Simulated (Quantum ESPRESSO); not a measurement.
# Magnetic driving stress and shift of the z length in MnPt₃ at fixed cross-section

## What is wanted

A MnPt₃ film held laterally by its substrate can respond to a change of its magnetic state only along the film normal. The design quantities are the stress with which magnetism pushes on that direction and the resulting change of length. Both are estimated here from total energies of the ferromagnetic and the unpolarised crystal at three z lengths, with x and y held.

The result is an exchange effect. The runs contain no spin–orbit coupling, so the energy doesn't depend on the direction of the moments, and the small magnetostriction that follows a rotation of the magnetisation is outside the model.

## Model

Let $x$ be the scale factor of the z length, and let N and F label the unpolarised and the ferromagnetic state. The energies per atom are related by

$$E_F(x)=E_N(x)+\Delta E(x).$$

Expansion reduces the overlap between neighbouring atoms and narrows the bands. Spin polarisation then costs less band energy, the moment grows, and $\Delta E$ falls. Its negative slope is a generalised force towards larger $x$. With the cross-section fixed, $dV/V=dx$ at $x=1$, and the force per area is

$$P_{mag}=-\frac{\Delta E'}{v},$$

where $v$ is the volume per atom at $x=1$.

The first approximation is a harmonic lattice, $E_N\simeq \text{const}+\tfrac12 C_N(x-x_N)^2$. The second is a constant slope of $\Delta E$. Together they move the minimum by

$$\delta_1=-\frac{\Delta E'}{C_N}.$$

If the curvature of $\Delta E$ is kept, the shift becomes

$$\delta_2=-\frac{\Delta E'(x_N)}{C_F},\qquad C_F=C_N+\Delta E''.$$

The slope must here be taken at $x_N$. It is simpler to subtract the minima of the two parabolas, which gives the same $\delta_2$.

## Data

The energies were computed with the PBEsol functional. The starting structure of one or more of the runs came from the Crystallography Open Database.

| quantity | symbol | value | unit | origin |
| --- | --- | --- | --- | --- |
| step of x | $h$ | 0.03 | – | set in the calculation |
| middle value of x | $x_2$ | 0.97 | – | set in the calculation |
| volume per atom at x = 1 | $v$ | 14.83 | Å³ | from the cell |

Constants: 160.22 GPa per eV/Å³.

Energies per atom (common zero) and largest site moment against the scale factor x of the Cartesian z length (x and y held) (computed: Quantum ESPRESSO, PBEsol, smearing 0.1 eV, collinear, positions scaled with the cell):

| x | E unpolarised (meV) | E ferromagnetic (meV) | moment, ferromagnetic (μB) |
| --- | --- | --- | --- |
| 0.9400 | 325.0 | 31.76 | 3.599 |
| 0.9700 | 321.2 | 0 | 3.671 |
| 1.000 | 349.2 | 0.3681 | 3.738 |

## Working

**Unpolarised lattice.** The second difference of the energies gives the curvature per atom:

$$C_N=\frac{349.2-2\times321.2+325.0}{0.0300^2}\ \text{meV}=\frac{31.80}{0.0300^2}\ \text{meV}=35330\ \text{meV}.$$

The minimum of the parabola is at

$$x_N=0.9700-\frac{349.2-325.0}{2\times0.0300\times35330}=0.95858.$$

**Driving stress.** The slope of the energy difference, taken across the outer points, is

$$\Delta E'=\frac{(0.3681-349.2)-(31.76-325.0)}{2\times0.0300}\ \text{meV}=\frac{-55.59}{0.0600}\ \text{meV}=-926.5\ \text{meV}.$$

With $1\ \text{eV/Å}^3=160.22\ \text{GPa}$,

$$P_{mag}=\frac{926.5\times10^{-3}\ \text{eV}}{14.83\ \text{Å}^3}\times160.22\ \frac{\text{GPa}}{\text{eV/Å}^3}=10.0\ \text{GPa}.$$

The positive sign means a push towards a longer cell.

**Shift from the linear term.**

$$\delta_1=\frac{926.5}{35330}=2.62\,\%$$

of the z length at $x=1$.

**Shift from the two parabolas.** The ferromagnetic curvature is

$$C_F=\frac{0.3681-2\times0+31.76}{0.0300^2}\ \text{meV}=35700\ \text{meV},$$

close to $C_N$, so $\Delta E$ is nearly a straight line in this range. The ferromagnetic minimum and the shift are

$$x_F=0.9700+\frac{31.76-0.3681}{2\times0.0300\times35700}=0.98466,$$

$$\delta_2=0.98466-0.95858=2.61\,\%.$$

**Growth of the moment.**

$$\frac{d\ln m^2}{dx}=\frac{2\ln(3.738/3.599)}{2\times0.0300}=1.26.$$

The magnetic energy gain grows faster, at a relative rate of about 3. It is therefore not simply proportional to $m^2$: the gain per squared moment also rises on expansion, as the narrowing of the bands suggests.

## Check against the fuller fit

| quantity | estimate | reference | unit | estimate less reference |
| --- | --- | --- | --- | --- |
| shift of the minimum, linear response of the other state's lattice | 2.62 | 2.64 (a) | % | −0.020 (−0.8 %) |
| shift of the minimum, ferromagnetic parabola | 2.61 | 2.64 (a) | % | −0.030 (−1.1 %) |

(a) Full calculation: Quantum ESPRESSO, PBEsol, smearing 0.1 eV, minima of cubic fits to all 5 computed points of both curves.

The reference uses five points and cubic fits at the same level of theory. It tests the reduction to three points and parabolas, but neither PBEsol nor the choice of the unpolarised state as the starting point.

Rounding of the energies is not the cause of the misses: with more digits, both estimates change by only a few thousandths of a percentage point at most. Of the two, $\delta_1$ lies closer to the reference because it leaves out the small positive $\Delta E''$, which would lower it.

The miss of $\delta_2$ comes from anharmonicity. With $u=x-x_2$, a third derivative $\kappa$ adds $(\kappa/6)\,u(u^2-h^2)$ to a parabola through the three points. For equal $\kappa$ and similar curvature $C$ in both states, the distance between the minima changes by

$$-\frac{\kappa}{2C}\left(u_F^2-u_N^2\right).$$

A lattice that softens on expansion has $\kappa<0$, and $u_F$ is the larger of the two distances from the middle point, so the shift increases. The cubic fits to all five points give $|\kappa|/C$ of about 6 in both states. The shift then increases by two to three hundredths of a percentage point, which accounts for the miss.

## Answer and its range of use

For a laterally clamped crystal, the computed driving stress is 10.0 GPa and the z length grows by 2.6 % between the unpolarised and the ferromagnetic state.

A free crystal responds differently. In the cubic cell the magnetic stress is the same along all three axes, so the crystal expands and stays cubic. Balancing the stress along one edge gives a strain $P_{mag}/(C_{11}+2C_{12})$, against $P_{mag}/C_{11}$ for the clamped case. In a platinum-rich metal $C_{12}$ is commonly more than half of $C_{11}$, so each edge grows by less than half the clamped value, although the volume grows by more. The atomic sites are fixed by symmetry under this strain and add no relaxation of their own.

Neither figure is the length change to expect on heating through the ordering temperature. Local moments survive there in a real magnet, and the observed effect is much smaller. A better number needs energies of a state with disordered local moments at several lengths, or a measurement of thermal expansion through the transition. For free crystals, all three edges should be varied together.

## Limiting input

The limiting input is $\Delta E'$, because it depends on the state with which the ferromagnet is compared. Stress and shift are both proportional to it. The full calculation also covers an antiferromagnetic order with similar moments; with that state in place of the unpolarised one, the slope is only about 2 % as large. The curvature matters less. An error of 10 % in $C_N$, a plausible size for this functional, changes the shift by about 10 % in the opposite direction and leaves the stress unchanged.

Measured cost of this study's runs, whether or not they are used above (Quantum ESPRESSO's pw.x, SCF, MnPt3, cutoff 544.2 eV), all on 2 MPI ranks of Intel Xeon 6975P-C (Granite Rapids), shared host:

| level | atoms | k-mesh | runs | wall time |
| --- | --- | --- | --- | --- |
| PBEsol, spin-polarised | 4 | 8×8×8 | 5 | 48 s to 1.9 min each |
| PBEsol, spin-polarised | 8 | 8×4×8 | 5 | 5.5 to 9.5 min each |
| PBEsol | 4 | 8×8×8 | 5 | 24 to 55 s each |

[This study's Quantum ESPRESSO runs used version 7.5.]
